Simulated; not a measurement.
## WC (Qusongite, P-6m2): heat capacity C_V against temperature, fitted and tested on a withheld row

System: WC (Qusongite, P-6m2), 1 W and 1 C in the cell. Cell as run: a = 2.898, b = 2.898, c = 2.827 Å, angles 90.0, 90.0, 120.0°, 2 atoms. From the study “WC (Qusongite, P-6m2): phonons and vibrational spectra”.

Method: DFT PBEsol, scalar-relativistic, plane waves, PAW. Settings shared by all rows: cutoff 420 eV, 15×15×16 k-mesh, 3×3×4 q-mesh, Methfessel-Paxton occupations, smearing width 0.15 eV. The program's warnings: phonon interpolation lacks quadrupole term. The q mesh stands for a supercell only 8.7 Å across, so branches between the solved wavevectors are rough. Spin-orbit coupling is left out, which can matter for the heavy elements here. These are harmonic frequencies at zero temperature: anharmonic shifts, linewidths and thermal expansion are left out.

Harmonic thermodynamic functions per atom, from the density of states. Interpolated from a 3×3×4 q mesh, rough between the solved points.

Computed values, one withheld:

```csv
temperature (K),heat capacity C_V (J/mol-atom/K)
0,0.00
50,1.54
100,6.47
200,13.01
300,17.38
400,19.97
500,21.50
600,22.44
700,23.05
800,?
900,23.76
1000,23.98
```

**Question.** What heat capacity C_V should the row at temperature = 800 K hold? Fit a suitable law to the other rows.

**Law.** At high temperature the harmonic heat capacity approaches 3R as C_V = 3R (1 − Θ²/20T²), a straight line in 1/T², with Θ the second-moment Debye temperature. Only rows above 0.85 × 3R are used. In symbols, C_V = c0 + c1 (10⁴/T²), with heat capacity C_V in J/mol-atom/K.

**Fit.** Least squares on 5 rows: the means are 0.0221064 for 10⁴/T² and 22.946 for the value; the sums about the means are Sxx = 5.9706e-4 and Sxy = -0.0493836. So c1 = Sxy/Sxx = -82.7109 and c0 = 22.946 − c1 × 0.0221064 = 24.7744.

```csv
temperature (K),10⁴/T²,computed,fit,computed − fit
500,0.04,21.50,21.466,0.034
600,0.027778,22.44,22.477,-0.037
700,0.020408,23.05,23.086,-0.036
900,0.012346,23.76,23.753,0.007
1000,0.01,23.98,23.947,0.033
```

The intercept, 24.77, stands against 3R = 24.94 J/(mol K). From the slope, Θ = √(−20 × 10⁴ c1 / c0) = 817 K. The 1/T⁴ term that the line leaves out flattens the slope, so this Θ is somewhat low.

**Prediction.** At temperature = 800 K, 10⁴/T² = 0.015625, so the law predicts 23.482 J/mol-atom/K. The computed value is 23.47 J/mol-atom/K, 0.012 below the prediction (0.1 % of it). The row lies between fitted rows, so this is an interpolation. The miss is smaller than the rms residual of the fit, 0.031.

Run time: 11 min on 4 threads of Arm Neoverse N1, shared host (DFPT phonons, PBEsol, WC, 2 atoms, k-mesh 15×15×16, cutoff 420 eV, q-mesh 3×3×4).

[Logs are printed without paths, hosts, clocks, repeated set-up lines and the standing remarks that a program may print on its own settings, such as how far it seeks lower states.]

[Hosts, paths, dates, database ids (printed as entryN), source tags and the programs' standing remarks are cut or masked in the printed files.]
